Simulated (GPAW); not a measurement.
Records of electronic-structure calculations.

```xyz
3
Lattice="3.798 0.000 0.000 -1.899 3.290 0.000 0.000 0.000 17.531" Properties=species:S:1:pos:R:3 subject="Monolayer T-PtSe2, strain +2 %: surface electronic structure" method="DFT, PBEsol, PAW datasets of GPAW, plane waves, scalar-relativistic" program="GPAW 26.7.0" settings_of_one_run="cutoff 420 eV, 12×12×1 k-mesh, Fermi-Dirac occupations, smearing width 0.02 eV, gpaw pw, DOS method Gaussian, spectral half width 0.1 eV, supercell matrix ([1, 0, 0], [0, 1, 0], [0, 0, 1]), primitive lattice ([3.79848, 0.0, 0.0], [-1.89924, 3.28958, 0.0], [0.0, 0.0, 17.531]) Å, weights of the smooth orbitals' Fourier coefficients, renormalised" cost="2 runs, 2.9 min in all on 2 MPI ranks of Intel Xeon at 2.80GHz (Skylake/Cascade Lake), shared host (the runs of this entry)" notes="Spin–orbit coupling is left out, which matters for the heavy atoms here. The affinity uses the Kohn–Sham gap, which is too small, so the true affinity is lower and the true ionisation potential usually higher." ionisation_potential="5.67 eV" electron_affinity_kohn_sham="4.48 eV"
Se    0.000    2.193   10.003
Pt    0.000    0.000    8.765
Se    1.899    1.097    7.528
```

[Logs are printed without paths, hosts, clocks, repeated set-up lines and the standing remarks that a program may print on its own settings, such as how far it seeks lower states.]

[Hosts, paths, dates, database ids (printed as entryN), source tags and the programs' standing remarks are cut or masked in the printed files.]

[Maps of the electrostatic potential energy from the unnamed code leave out the sawtooth potential of an applied field or a dipole correction, so their vacuum need not be flat; work functions include it.]
